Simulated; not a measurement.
# Charge state −1 of V_Be-P_C in Be2C (Fm-3m), part 2 of 2

One charge state (−1) of a complex in Be2C (Fm-3m), run in a cell of 81 host atoms with 1 site emptied and P put on another atom's site.

Plane-wave PAW DFT, PBE; relaxation and single points of a defect supercell at fixed charge in a uniform background.

So far: The starting structure; Relaxation, PBE.

**3. Levels and charges at this geometry**

Level of this step: plane-wave PAW DFT, PBE; single point of a charged defect supercell on the structure relaxed with PBE.

The relaxed structure is kept and the sampling changed to a 2×2×2 shifted mesh. This run also reports how far each state near the gap is spread, and the spin density at the nuclei.

The sampling is now a 2×2×2 shifted mesh.

qm1_M2.point/input.yaml reads:

```yaml
crystal:
  checkpoint: "../qm1_M2.relax.run"
  host: checkpoint
total_charge: -1
basis:
  ecutwfc: 420
  xc_grid: 2
hamiltonian:
  xc: pbe
kpoints:
  mp_grid: { grid: [2, 2, 2], shift: [0.5, 0.5, 0.5] }
magnetization:
  spin_polarized: true
  initial_magnetization: 2
  spin_locking: { lock_magnetization: hard }
scf:
  occupations: { method: fermi_dirac, width: 0.01 }
  max_iter: 60
output:
  forces: true
  eigenvalues: true
  charged_corrections:
    epsilon: 6.98
    static_epsilon: 14.93
    defect_position: [0.375, 0.541667, 0.375]
  eigenstates: { localisation: true }
  populations: true
  efg: {}
  band_densities: [{ bands: [v1, v1] }, { bands: [c1, c1] }]
  write_density: true
  write_potential: true
  volumetric_format: npy
checkpoint:
  read: "../qm1_M2.relax.run"
  write: "../qm1_M2.point.run"
  compress: false
  write_wavefunctions: false
  write_every: 100000
```

Started as:

```
dft run input.yaml --threads 2 --pin off --max-ram 3768MiB --backend cpu --events-out ev --progress --plain --runs-dir out
```

Numbers of over 12 decimals in the logs are rounded to 6 here.

The log of the run:

```text
[...]
crystal.checkpoint: the structure is that of <dir>, a `relax` run, at its step 12: its result, under pbe at a charge of -1 e; 80 atoms read, 0 with a starting moment; crystal.structure_sha256 for this input is
[...]
Crystal: 80 atoms, lattice volume = 547.374 Å³
Basis set: ecut = 420 eV, 10777 PW (Γ), exchange–correlation on 128×128×128 points (8 copies of the dense FFT grid, shifted against one another)
Bands: 189, of which v1, the nominal top of the filled ones, is band 108 counted from 1 (107 counted from 0)
Symmetry: 1 space group operations
[...]
k-points: 4 of 8 (time reversal used)
[...]
Stability of the state it starts from, as read at its close in the collinear treatment: not read negative (Ritz values of 1 − χ₀K, real part plus size of imaginary part, from 0.85 to 1.4, by its mixing steps under no symmetry); [...]
Starting moments: Σ|m| = 2 μB on 80 of 80 sites; this step starts from the density that it was given
[...]
iter 1 solved again at ethr=2.98e-4 eV; its pass at ethr=3.10e-3 eV (dr2=6.43e-1 eV) is discarded
[...]
SCF iter   9: F=-12200.720415 eV  HF=-12200.720415 eV  |F-HF|=2.40e-9  |Δ(HF+E_count)|=   4.22e-9  Δρ=3.21e-7 (↑2.43e-7 ↓3.21e-7)  dr2=3.29e-9  dr2_m=1.10e-10  M=2.000 μB ∫|m|=2.007 μB  ethr=1.61e-11  ⟨swp⟩=6.1  Hψ=5752  notcnv=0
SCF 1 converged in 9 iterations: F = -12200.720415 eV  dr2 = 3.29e-9
[...]
SCF converged after 9 iterations
[...]
Magnetization: 2.0000 μB (109.0000 up, 107.0000 down)
Absolute magnetization: 2.0093 μB (∫|ρ↑−ρ↓|, with the PAW one-centre terms)
[...]
Per-site moments (μB) at R_I (Å): [(0.00265172, 0.722319), (0.00244415, 0.766038), (0.019013, 0.766038), [... 77 left out ...]
Free energy (F): -12200.720415 eV
[...]
Internal energy: -12200.716967 eV  (E = F + TS)
E sigma→0 (E₀):  -12200.718691 eV
Entropy (-TS):   -0.003448 eV (-0.043 meV/atom)
Fermi energy:    10.461825 (↑ 11.778692, ↓ 9.211584) eV
[...]
--- Forces (eV/Å), atoms counted from 1 ---
  atom   1  Be     0.00141175    -0.04230945    -0.18715661
  atom   2  Be     0.04408130    -0.13389826     0.10186302
  [... 7 atoms left out ...]
  atom  10  Be     0.06931162    -0.06010224    -0.07661270
  [... 2 atoms left out ...]
  atom  13  Be     0.15885756    -0.08130369     0.01273887
  [... 9 atoms left out ...]
  atom  23  Be    -0.06866623     0.02957401    -0.11422252
  [... 13 atoms left out ...]
  atom  37  Be     0.15979121    -0.07780508    -0.02849637
  [... 3 atoms left out ...]
  atom  41  C      0.21895850     0.37246177     0.26705467
  [... 2 atoms left out ...]
  atom  44  C     -0.36011382    -0.25950607     0.33231279
  [... 1 atom left out ...]
  atom  46  Be    -0.28319130     0.05128475     0.10129264
  [... 2 atoms left out ...]
  atom  49  Be    -0.39534714    -0.30798248    -0.22058235
  atom  50  P     -0.27148065     0.36967801    -0.24028908
  [... 17 atoms left out ...]
  atom  68  C      0.18558037    -0.15205621    -0.33520067
  [... 12 atoms left out ...]
  max |Σ_I F_I| component: 7.37e-6 eV/Å
--- PAW observables at the nuclei: V_zz in 10²¹ V/m², potentials from the cell's mean, atoms counted from 1 ---
  [... 18 lines on atoms farther from the defect left out ...]
  atom  10  Be V_zz =    -0.236671   η = 0.6200   by run symmetry: allowed
            electrostatic potential = -244.851259 V   contact ρ = 238.720682 e/Å³   contact ρ_s (e/Å³): all electrons -0.005522, valence -0.003660
  [... 4 lines on atoms farther from the defect left out ...]
  atom  13  Be V_zz =    -0.249675   η = 0.6744   by run symmetry: allowed
[...]
atom  23  Be V_zz =    +0.269989   η = 0.1480   by run symmetry: allowed
[...]
atom  37  Be V_zz =    +0.251451   η = 0.9888   by run symmetry: allowed
[...]
atom  41  C  V_zz =    -1.202086   η = 0.1542   by run symmetry: allowed
[...]
atom  44  C  V_zz =    -0.791878   η = 0.4028   by run symmetry: allowed
[...]
atom  46  Be V_zz =    +0.233610   η = 0.3342   by run symmetry: allowed
[...]
atom  49  Be V_zz =    +0.287307   η = 0.1441   by run symmetry: allowed
[...]
atom  50  P  V_zz =    -1.012868   η = 0.6965   by run symmetry: allowed
[...]
atom  68  C  V_zz =    -0.577092   η = 0.4880   by run symmetry: allowed
[...]
--- Charged-cell corrections in eV (Makov–Payne, q = -1.000 e, ε = 6.980 of the electrons, 14.930 with the ions) ---
[...]
E_corr1          = +0.364204  (monopole, q²α_M/2εL)
  F Makov-Payne    = n/a  (the rows are of the electrons' constant alone; dft place-levels tells what screens the charge)
[...]
--- Band table (eV; the first three rows and the last of 8) ---
[...]
[... further k-points left out ...]
--- Löwdin populations: 80 sites ---
  site symbol       q [e]    m [muB]
     0     Be      0.5432     0.0003
     1     Be      0.5522    -0.0001
  [... 7 atoms left out ...]
     9     Be      0.5557     0.0027
  [... 2 atoms left out ...]
    12     Be      0.5504     0.0002
  [... 9 atoms left out ...]
    22     Be      0.5497     0.0003
  [... 13 atoms left out ...]
    36     Be      0.5502     0.0002
  [... 3 atoms left out ...]
    40      C      6.3030     0.0381
  [... 2 atoms left out ...]
    43      C      6.2970     0.0583
  [... 1 atom left out ...]
    45     Be      0.5498     0.0002
  [... 2 atoms left out ...]
    48     Be      0.5548     0.0032
    49      P      6.6717     0.0824
  [... 17 atoms left out ...]
    67      C      6.2797     0.0792
  [... 12 atoms left out ...]
  spilling = 0.078350 (of n_electrons = 216.000000)
--- Band densities, each state counted as filled ---
  window                                       electrons  max residual (eV)  cut levels
  bands: [v1, v1]                    1.000000 + 1.000000             1.0e-4           0
  bands: [c1, c1]                    1.000000 + 1.000000             1.7e-4           0
```

Elapsed: 2.9 min, on 2 threads of Arm Neoverse V1, shared host; peak memory 1.8 GiB; 5.6 min of CPU time.

Reading the cycles: dr2 is the Hartree energy of the density residual (eV), the measure of convergence; HF is the Harris–Foulkes estimate of the energy, which meets the free energy F at convergence.

Under PBE at a 2×2×2 shifted mesh the largest force component on this structure is 0.41 eV/Å, so it isn't at rest in these settings.

States next to the filling edge at the first k-point, on the run's own zero (eigenstates.tsv). The participation number counts the atoms that a state is spread over, of 80; bands count from 0.

```csv
spin,band,energy (eV),occupation,participation,largest share on,share
down,100,8.262,1.00,43.3,C41,0.05
down,101,8.283,1.00,44.1,C62,0.05
down,102,8.341,1.00,40.0,C62,0.06
down,103,8.607,1.00,36.9,C44,0.09
down,104,8.680,1.00,35.9,C68,0.09
down,105,8.752,1.00,37.1,C41,0.09
down,106,9.462,0.00,41.6,C44,0.06
down,107,9.545,0.00,39.9,C68,0.07
down,108,11.842,0.00,76.6,Be49,0.02
down,109,11.942,0.00,77.7,C9,0.02
down,110,11.957,0.00,77.6,C3,0.02
up,103,8.543,1.00,37.0,C44,0.09
up,104,8.602,1.00,36.0,C68,0.09
up,105,8.714,1.00,37.4,C41,0.09
up,106,9.391,1.00,42.4,C44,0.06
up,107,9.460,1.00,41.6,C68,0.06
up,108,11.712,1.00,76.4,Be49,0.02
up,109,11.848,0.00,77.7,C9,0.02
up,110,11.861,0.00,77.6,C3,0.02
up,111,12.769,0.00,70.9,Be49,0.03
up,112,12.788,0.00,67.6,P50,0.03
up,113,12.884,0.00,72.7,P50,0.02
```

Löwdin populations of the atoms near the centre, and their excess over far atoms of the same element, which can also hold differences between inequivalent host sites (the log counts sites from 0):

```csv
atom,distance from the centre (Å),electrons,excess
P50,0.83,6.672,-
Be10,1.93,0.556,0.004
Be13,1.93,0.550,-0.001
Be37,1.96,0.550,-0.001
C68,2.47,6.280,0.001
C44,2.48,6.297,0.018
C41,2.48,6.303,0.024
Be46,2.49,0.550,-0.001
```

The largest moments in the atoms' spheres: C68 0.05, P50 0.04, C6 0.04, C12 0.04, C44 0.03, C30 0.03 μB.

Contact couplings A = (2/3) μ0 ge μB gN μN ρs / (2S h), for each element's most abundant magnetic isotope:

```csv
atom,isotope,distance from the centre (Å),contact spin density (e/Å³),A (MHz)
P50,31P,0.83,0.698,93.7
C12,13C,4.93,0.335,27.9
C62,13C,4.41,0.328,27.4
C71,13C,3.86,0.301,25.0
C33,13C,3.86,0.300,25.0
C24,13C,3.23,0.294,24.5
C47,13C,3.23,0.292,24.3
C21,13C,5.38,0.256,21.3
C65,13C,3.87,0.252,21.0
C53,13C,3.23,0.248,20.6
```

Spin density in the bc plane at fractional x = 0.375, through the centre, with atoms of Be and C and P within 0.45 Å of it.

Ten even steps from '_' (-0.07 × 1e-2 e/Å³) to '@' (2.61 × 1e-2 e/Å³), each cell a mean:
```
%%==::........==%%**::..____..::##%%==..____....==%%
****--..........==**==::..____..--**++::..........--
::--::............::::............::::::........__..
__....__........______..____....______..........____
________..::::..____________....____________....____
________..::==--..__________..::::__________........
________..::++**::__________..====::________..::==--
::..______..--**##--..______..==##==..________::++**
**--..____....==@@@@++::..____::++**--..__..__..::**
====::........::==**++::..____..::====::..........::
..::......::......::::........____..::....::::::..__
______....::....__________......________....::::..__
________........__________..::::..________........__
________........________..--++**--__________..::::__
________..::--::__________--##%%++..________..==++--
--..______::==##--________::++##==......______--%%@@
%%==::____..--**##==..____..--++==::==--::____..++@@
++++::..____..::==++--..____..::----++++--..____..--
..::..............::::............::--==--....______
__________....______..........______..::......______
__________......____________....______________....__
__________..::::____________......__________..::::..
__________..--==::__________..--==..________..==##==
::________..--****..________..==##==..______..--%%@@
```
Columns run along b (9.2 Å), rows up along c (9.2 Å). Atoms in or near the plane, at fractional coordinates: Be at (0.08, 0.08), C at (0.00, 0.00), Be at (0.09, 0.41), C at (0.00, 0.33), Be at (0.09, 0.75), C at (0.00, 0.67), Be at (0.41, 0.08), C at (0.33, 0.00), C at (0.33, 0.33), Be at (0.41, 0.75), C at (0.33, 0.68), Be at (0.76, 0.06), C at (0.67, 0.00), Be at (0.76, 0.43) and more.

Electrostatic potential energy in the bc plane at fractional x = 0.375, through the centre, with atoms of Be and C and P within 0.45 Å of it. With pseudopotentials it is smooth inside the atoms' cores, unlike the true potential.

Ten even steps from '_' (-41 eV) to '@' (11 eV), each cell a mean:
```
__++%%@@@@@@%%==__..**@@@@@@@@##::__--%%@@%%@@@@**..
==**%%@@@@@@@@%%**++##@@@@@@@@@@##==++%%@@@@@@@@@@##
%%%%@@@@@@@@@@@@@@%%%%@@@@@@@@@@@@%%%%%%@@@@@@@@@@@@
%%####%%@@@@@@@@%%######@@@@@@@@@@%%####%%@@@@@@@@@@
%%==--++%%@@@@@@%%**--==##@@@@@@@@%%**==++##@@@@@@@@
%%++::::**%%%%%%%%##==::==%%@@@@%%%%**--::++%%@@@@@@
####++==++%%##==++####++++##%%##++**%%**==++%%%%**++
::##%%##%%%%##::__==%%%%%%%%%%**....++%%####%%%%==__
__==%%@@@@@@@@**::--##@@@@@@@@%%--__--%%@@@@@@@@**..
==**%%@@@@@@@@@@%%##%%@@@@@@@@@@%%++++%%@@@@@@@@@@##
%%%%@@@@@@%%%%@@@@@@@@@@@@@@@@@@@@@@%%%%@@@@%%@@@@@@
%%####%%@@%%%%@@@@@@@@@@@@@@@@@@@@@@##**##%%@@@@@@@@
##==--++%%@@@@@@@@@@@@@@@@@@@@@@@@%%##==--**%%@@@@@@
%%++::::**@@@@@@@@@@@@@@@@@@##**##%%##++--==%%@@@@@@
####++--**%%%%##%%@@@@@@@@@@**....--####****%%%%**++
::##%%##%%%%##::::##@@@@@@@@**..____--##%%%%%%%%==__
__++%%@@@@@@%%--__--%%@@@@@@%%==____..**@@@@@@@@**..
==**%%@@@@@@@@%%==++%%@@@@@@@@%%==::--**%%@@@@@@@@##
%%%%@@@@@@@@@@@@%%%%%%@@@@@@@@@@%%####%%@@@@@@@@@@@@
%%####%%@@@@@@@@@@####%%@@@@@@@@@@%%%%%%%%@@@@@@@@@@
%%++==++%%@@@@@@%%**====##@@@@@@@@%%##++**%%@@@@@@@@
%%++::--**%%@@@@@@##--::==%%@@@@@@@@##----++%%@@@@@@
####++==**%%##++**%%**====##%%##**##%%++--==##%%**++
::##%%##%%%%##::__==%%%%##%%%%**....**%%##**%%%%==__
```
Columns run along b (9.2 Å; values clipped at the 3rd and 97th percentile), rows up along c (9.2 Å). Atoms in or near the plane, at fractional coordinates: Be at (0.08, 0.08), C at (0.00, 0.00), Be at (0.09, 0.41), C at (0.00, 0.33), Be at (0.09, 0.75), C at (0.00, 0.67), Be at (0.41, 0.08), C at (0.33, 0.00), C at (0.33, 0.33), Be at (0.41, 0.75), C at (0.33, 0.68), Be at (0.76, 0.06), C at (0.67, 0.00), Be at (0.76, 0.43) and more.

Valence density in the bc plane at fractional x = 0.375, through the centre, with atoms of Be and C and P within 0.45 Å of it. It is the smooth field of the valence electrons, not physical close to the nuclei.

Ten even steps from '_' (0.1 e/Å³) to '@' (1.7 e/Å³), each cell a mean:
```
@@**--......--##@@@@++::....::==%%@@%%==::....::++@@
##**--..____..--**##++::..__..::==####==::..__..::++
----::..______..::----::..____..::--==--::..____..::
..::......__........::....______....::::....______..
....__..............................................
::..____..::--==--::..__....::----::..____....::--::
==::......--++####==::....::--++**++--::....::==++**
%%++::....::++%%@@##==::....--**@@@@**--....::==##@@
@@##--......--**%%##==::......==##@@%%==::....::++@@
##**--..____..::====--::..____..==****==::..__..::++
----::..______..........________..::----::..____..::
..::....________________________......::....______..
....__........____________............__............
::..____..::::::..________..::----::....__..::::--::
==::......--==++==..______..------==--::....::==****
%%++::....--++%%%%++..____..----..::==--....::==##@@
@@**--....::==##@@##==..____::--::::----::....::++@@
##**--..__..::==####==::____..::======--::..__..::++
----::..____..::--==--::..____..::------::..____..::
..::....______....::::....______....::::....______..
....................................................
::..____..::::--::....__....::::::::..____....::--::
==::......--++****==::....::--++**++--..__..::==****
%%==::....::++%%@@##==......--**@@@@**--....::==##@@
```
Columns run along b (9.2 Å), rows up along c (9.2 Å). Atoms in or near the plane, at fractional coordinates: Be at (0.08, 0.08), C at (0.00, 0.00), Be at (0.09, 0.41), C at (0.00, 0.33), Be at (0.09, 0.75), C at (0.00, 0.67), Be at (0.41, 0.08), C at (0.33, 0.00), C at (0.33, 0.33), Be at (0.41, 0.75), C at (0.33, 0.68), Be at (0.76, 0.06), C at (0.67, 0.00), Be at (0.76, 0.43) and more.

From the caveats of place-levels on the PBE run of this state at a 2×2×2 shifted mesh, each cut to its opening words:

- charge −1 (2 μB): how wide its charge is, is not read beside other atoms or cores, and a band state would take no correction
- charge −1 (2 μB): the host's ions (past the first shell or, of a walk that freed a part, those that it held) aren't shown at rest: they stand up to 0.187 Å off their sites, 2.27 [...]
- charge −1 (2 μB): its sublattices stand up to 0.0065 Å off the host's, which by the two runs' forces adds about +0.01 eV to its energy against the host's, and moves the band [...]
- charge −1 (2 μB): its moments are held at its close (magnetization.spin_locking), by a field of 1.250 eV a Bohr magneton, and its energy and levels are of the state that this [...]

**4. What came out**

- charge: −1
- total moment: 2.00 μB, locked in the input
- energy over the lowest state of this charge, uncorrected: 2.11 eV
- energy gained in the first finished relaxation of this state as set up: 4.30 eV, from the randomly displaced start
- largest displacement from the ideal sites: 0.21 Å
- atoms nearest to the centre: P 0.83, Be 1.93, Be 1.93, Be 1.96, C 2.47, C 2.48, C 2.48, Be 2.49, Be 2.49, Be 2.52 Å
- states at the filling edge: filled in part

In words: At charge −1 the cell relaxes by 4.30 eV from its start (a figure that depends in part on that start) in its first finished relaxation; after the last one (PBE) atoms stand up to 0.21 Å from the ideal sites. place-levels (PBE) holds charge −1 at 0 μB (lowest) and 2 μB (2.13 eV over the lowest), and puts (0/−1) at 0.00 eV (with band filling) and (−1/−2) at 1.30 eV (with band filling) above the valence top, with a gap of 1.17 eV. Another run of this charge, with another spin or start, lies 2.11 eV lower under PBE at a 2×2×2 shifted mesh, so this is not the ground state. The energy fell by 4.299 eV from the randomly displaced start; against the sites as typed, Be37 ends farthest off, by 0.21 Å, once the mean shift is taken out. Under PBE at a 2×2×2 shifted mesh, some levels at the filling edge are filled in part, under a smearing of 0.01 eV. Under PBE the spin or a carrier reads as spread out; as far as it is, those hyperfine couplings shrink as the cell grows and aren't those of a centre alone. What this leaves open: PBE makes the gap too small and tends to spread out bound carriers; force components of up to 0.41 eV/Å remain in a run at the final settings.

[Logs are printed without paths, hosts, clocks, repeated set-up lines and the standing remarks that a program may print on its own settings, such as how far it seeks lower states.]

[Hosts, paths, dates, database ids (printed as entryN), source tags and the programs' standing remarks are cut or masked in the printed files.]

[A defect's name tells the site on which it was built; relaxed atoms can leave that site.]

[For some hosts the program warned that the k-mesh of the response run may be too coarse for force constants and the static dielectric constant; such warnings are not shown here.]
